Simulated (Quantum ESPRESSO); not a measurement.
# As K-edge XANES of As (R-3m), part 2 of 2

Aim: the near-edge shape at the As K edge of As (R-3m), and what the core hole does to it.

Quantum ESPRESSO 7.5; X-ray absorption near-edge structure, plane-wave PAW PBEsol, one-electron final states by a Lanczos continued fraction.

So far. Step 9 (Spectrum with XCH, other settings, As atom 1): The first core-hole run, which has the sound setting, is the one that is kept. Step 11 (Spectrum with FCH, As atom 1): The scaled spectrum changes by 9 % r.m.s. The highest intensity below 24 eV goes from 1.5 eV (1.85) to 2.0 eV (1.90).

The database entry behind the starting cell differs from later determinations by our own check (old inner coordinate), so it need not match the best structure at ambient conditions.

### Step 15. Supercell with XCH, As atom 1

Another set-up is tried: convergence threshold of the field to 0.01.

The input, scf.in:

```
&control
   calculation='scf', prefix='x', pseudo_dir='../pp', outdir='tmp', tprnfor=.true.
/
&system
   ibrav=0, nat=8, ntyp=2, nbnd=25
   ecutwfc=40, ecutrho=220
   occupations='smearing', smearing='mv', degauss=0.015
/
&electrons
   conv_thr=1.0e-02, electron_maxstep=120
   mixing_beta=0.5
/
ATOMIC_SPECIES
As0 1.0 As.pbesol-nx-kjpaw-1sch.UPF
As 1.0 As.pbesol-nx-kjpaw.UPF
CELL_PARAMETERS angstrom
  0.00000000 -4.34351438 -3.51406199
  -3.76159380 2.17175719 -3.51406199
  3.76159380 2.17175719 -3.51406199
ATOMIC_POSITIONS crystal
As0  0.77400000 0.77400000 0.77400000
As   0.27400000 0.27400000 0.77400000
As   0.27400000 0.77400000 0.27400000
As   0.77400000 0.27400000 0.27400000
As   0.22600000 0.22600000 0.22600000
As   0.72600000 0.72600000 0.22600000
As   0.72600000 0.22600000 0.72600000
As   0.22600000 0.72600000 0.72600000
K_POINTS automatic
5 5 5 0 0 0
```

The run is started by

```
OMP_NUM_THREADS=1 mpirun --oversubscribe --bind-to none -np 4 pw.x -nk 4 -in scf.in > scf.out
```

Elapsed: 5.6 s, on 4 MPI ranks of Intel Xeon Platinum 8488C (Sapphire Rapids), shared host; peak memory 0.1 GiB.

The run finished. A setting was moved off its sound value on purpose, so it serves as a test and not as the result.

The fault put into the input: conv_thr is far too loose.

### Step 16. Spectrum with XCH, As atom 1

This attempt departs from the first core-hole run: convergence threshold of the field to 0.01.

The input, xspectra.in:

```
&input_xspectra
   calculation='xanes_dipole', edge='K'
   prefix='x', outdir='tmp', xiabs=1, xe0=8.0118
   xonly_plot=.false., x_save_file='xanes.sav'
   xniter=3000, xcheck_conv=20, xerror=0.005
   xcoordcrys=.false., xepsilon(1)=1, xepsilon(2)=0, xepsilon(3)=0
/
&plot
   xnepoint=501, xemin=-10, xemax=70, terminator=.true., cut_occ_states=.true.
   xgamma=0.4
/
&pseudos
   filecore='../As.wfc'
/
&cut_occ
   cut_desmooth=0.1, cut_stepl=0.05, cut_stepu=0.05, cut_ierror=1e-5
/
3 3 3 0 0 0
```

The run is started by

```
OMP_NUM_THREADS=1 mpirun --oversubscribe --bind-to none -np 4 xspectra.x -nk 4 -in xspectra.in > xspectra.out
```

It took 21 s on 4 MPI ranks; peak memory 0.08 GiB.

The run finished. A setting was moved off its sound value on purpose, so it serves as a test and not as the result.

The fault put into the input: conv_thr is far too loose.

This run also has another mesh (3×3×3 against 4×4×4), so the 8 % r.m.s. difference can't be laid on the changed setting alone. The highest intensity below 24 eV goes from 1.5 eV (1.85) to 2.2 eV (1.73).

| E (eV) | first run | this run |
| --- | --- | --- |
| -2.0 | 0.30 | 0.31 |
| -0.5 | 0.80 | 0.86 |
| 1.0 | 1.76 | 1.65 |
| 2.5 | 1.71 | 1.69 |
| 4.0 | 1.24 | 1.17 |
| 5.5 | 0.95 | 1.03 |
| 7.0 | 0.70 | 0.67 |
| 8.5 | 0.66 | 0.68 |
| 10.0 | 0.85 | 0.84 |
| 11.5 | 0.97 | 0.98 |
| 13.0 | 0.86 | 0.99 |
| 14.5 | 0.81 | 0.88 |
| 16.0 | 0.87 | 0.85 |
| 17.5 | 0.85 | 0.82 |
| 19.0 | 0.82 | 0.79 |
| 20.5 | 0.82 | 0.89 |
| 22.0 | 0.83 | 0.99 |
| 23.5 | 0.85 | 0.92 |
| 25.0 | 0.82 | 0.76 |
| 26.5 | 0.79 | 0.69 |
| 28.0 | 0.79 | 0.82 |
| 29.5 | 0.85 | 0.99 |
| 31.0 | 0.88 | 0.97 |

### Step 17. What the core hole does

Both curves are counted from their own zero, so only the shift of weight within the empty states shows.

| E (eV) | no hole | XCH |
| --- | --- | --- |
| -2.0 | 0.21 | 0.30 |
| -1.0 | 0.33 | 0.55 |
| 0.0 | 0.63 | 1.14 |
| 1.0 | 1.16 | 1.76 |
| 2.0 | 1.53 | 1.80 |
| 3.0 | 1.63 | 1.56 |
| 4.0 | 1.56 | 1.24 |
| 5.0 | 1.38 | 1.06 |
| 6.0 | 1.23 | 0.84 |
| 7.0 | 1.01 | 0.70 |
| 8.0 | 0.78 | 0.65 |
| 9.0 | 0.70 | 0.71 |
| 10.0 | 0.73 | 0.85 |
| 11.0 | 0.81 | 0.96 |
| 12.0 | 0.88 | 0.95 |
| 13.0 | 0.89 | 0.86 |
| 14.0 | 0.84 | 0.80 |
| 15.0 | 0.81 | 0.83 |
| 16.0 | 0.82 | 0.87 |
| 17.0 | 0.84 | 0.86 |
| 18.0 | 0.83 | 0.84 |
| 19.0 | 0.81 | 0.82 |
| 20.0 | 0.80 | 0.82 |
| 21.0 | 0.80 | 0.82 |
| 22.0 | 0.80 | 0.83 |
| 23.0 | 0.79 | 0.85 |
| 24.0 | 0.79 | 0.84 |
| 25.0 | 0.78 | 0.82 |
| 26.0 | 0.78 | 0.80 |
| 27.0 | 0.77 | 0.78 |
| 28.0 | 0.76 | 0.79 |
| 29.0 | 0.77 | 0.83 |
| 30.0 | 0.79 | 0.87 |
| 31.0 | 0.81 | 0.88 |
| 32.0 | 0.82 | 0.85 |

With each curve scaled to its own mean, the area from −2 to 6 eV with the hole is 9.7 against 9.0, and the centre of weight from −1 to 20 eV moves by -0.3 eV (first and strongest maxima below 20 eV: 3.3 eV (1.64) and 12.7 eV (0.89) without the hole, 1.5 eV (1.85), 11.4 eV (0.97) and 16.4 eV (0.87) with it); the shape changes all the same, by 21 % r.m.s.

### Step 18. Runs not followed above

These runs aren't followed: redraws of a spectrum that repeat one shown, runs with a planted fault or a state judged unsound, or a program's part that gave no sound spectrum.

| program | step | status | elapsed |
| --- | --- | --- | --- |
| Quantum ESPRESSO | no core hole, redrawn | converged | 13 s |
| Quantum ESPRESSO | spectrum with XCH, redrawn | converged | 3.1 s |

### Step 19. Results

```yaml
absorber_and_edge: As K, atom 1 of the ground-state input (counted from 1)
surroundings: 3 As at 2.51 Å (pyramidal, site symmetry 3m)
highest_intensity_below_24_ev: 1.5 eV above the zero, height 1.85
```

In words: The As K edge of atom 1, with 3 As at 2.51 Å (pyramidal, site symmetry 3m), has its highest intensity of the first 24 eV at 1.5 eV above the zero, 1.8 times the mean level of the first 20 eV (Lorentzian half width 1.07 eV up to 4 eV, rising linearly to 1.75 eV at 25 eV (not a setting of the program: the run's 0.4 eV curve was folded afterwards with a further Lorentzian)). With each curve scaled to its own mean, the area from −2 to 6 eV with the hole is 9.7 against 9.0, and the centre of weight from −1 to 20 eV moves by -0.3 eV (first and strongest maxima below 20 eV: 3.3 eV (1.64) and 12.7 eV (0.89) without the hole, 1.5 eV (1.85), 11.4 eV (0.97) and 16.4 eV (0.87) with it); the shape changes all the same, by 21 % r.m.s. Changing the core hole to FCH alters the shape by 9 % r.m.s., a modest effect on the whole. A cell with holes 3.8 Å apart changes the curve by 5 % r.m.s. (4 % after the best shift). At the As K edge of atom 1 polarisation matters most near 2.6 eV, where the curves differ by 0.4 on this scale. The unit cell's mesh shows no gap over 0.35 eV. That is right for a metallic compound; for a small-gap or correlated insulator it would be the fault of the functional or of the assumed magnetic order, and the hole would be screened too well. The holes are only 5.6 Å apart, so the shape is probably not converged with cell size; no larger cell was run here. The structure is a published determination, not relaxed.

[Logs are printed without paths, hosts, clocks, repeated set-up lines and the standing remarks that a program may print on its own settings, such as how far it seeks lower states.]

[Hosts, paths, dates, database ids (printed as entryN), source tags and the programs' standing remarks are cut or masked in the printed files.]

[Lists of maxima count a maximum above −3 eV only where it reaches 4 % of the highest in the window and stands out from its surroundings by 2 % of it (1.5 % where it reaches 55 %); shoulders and weaker maxima are passed over, and of the rest the first, up to two pre-edge ones and the few strongest are named.]
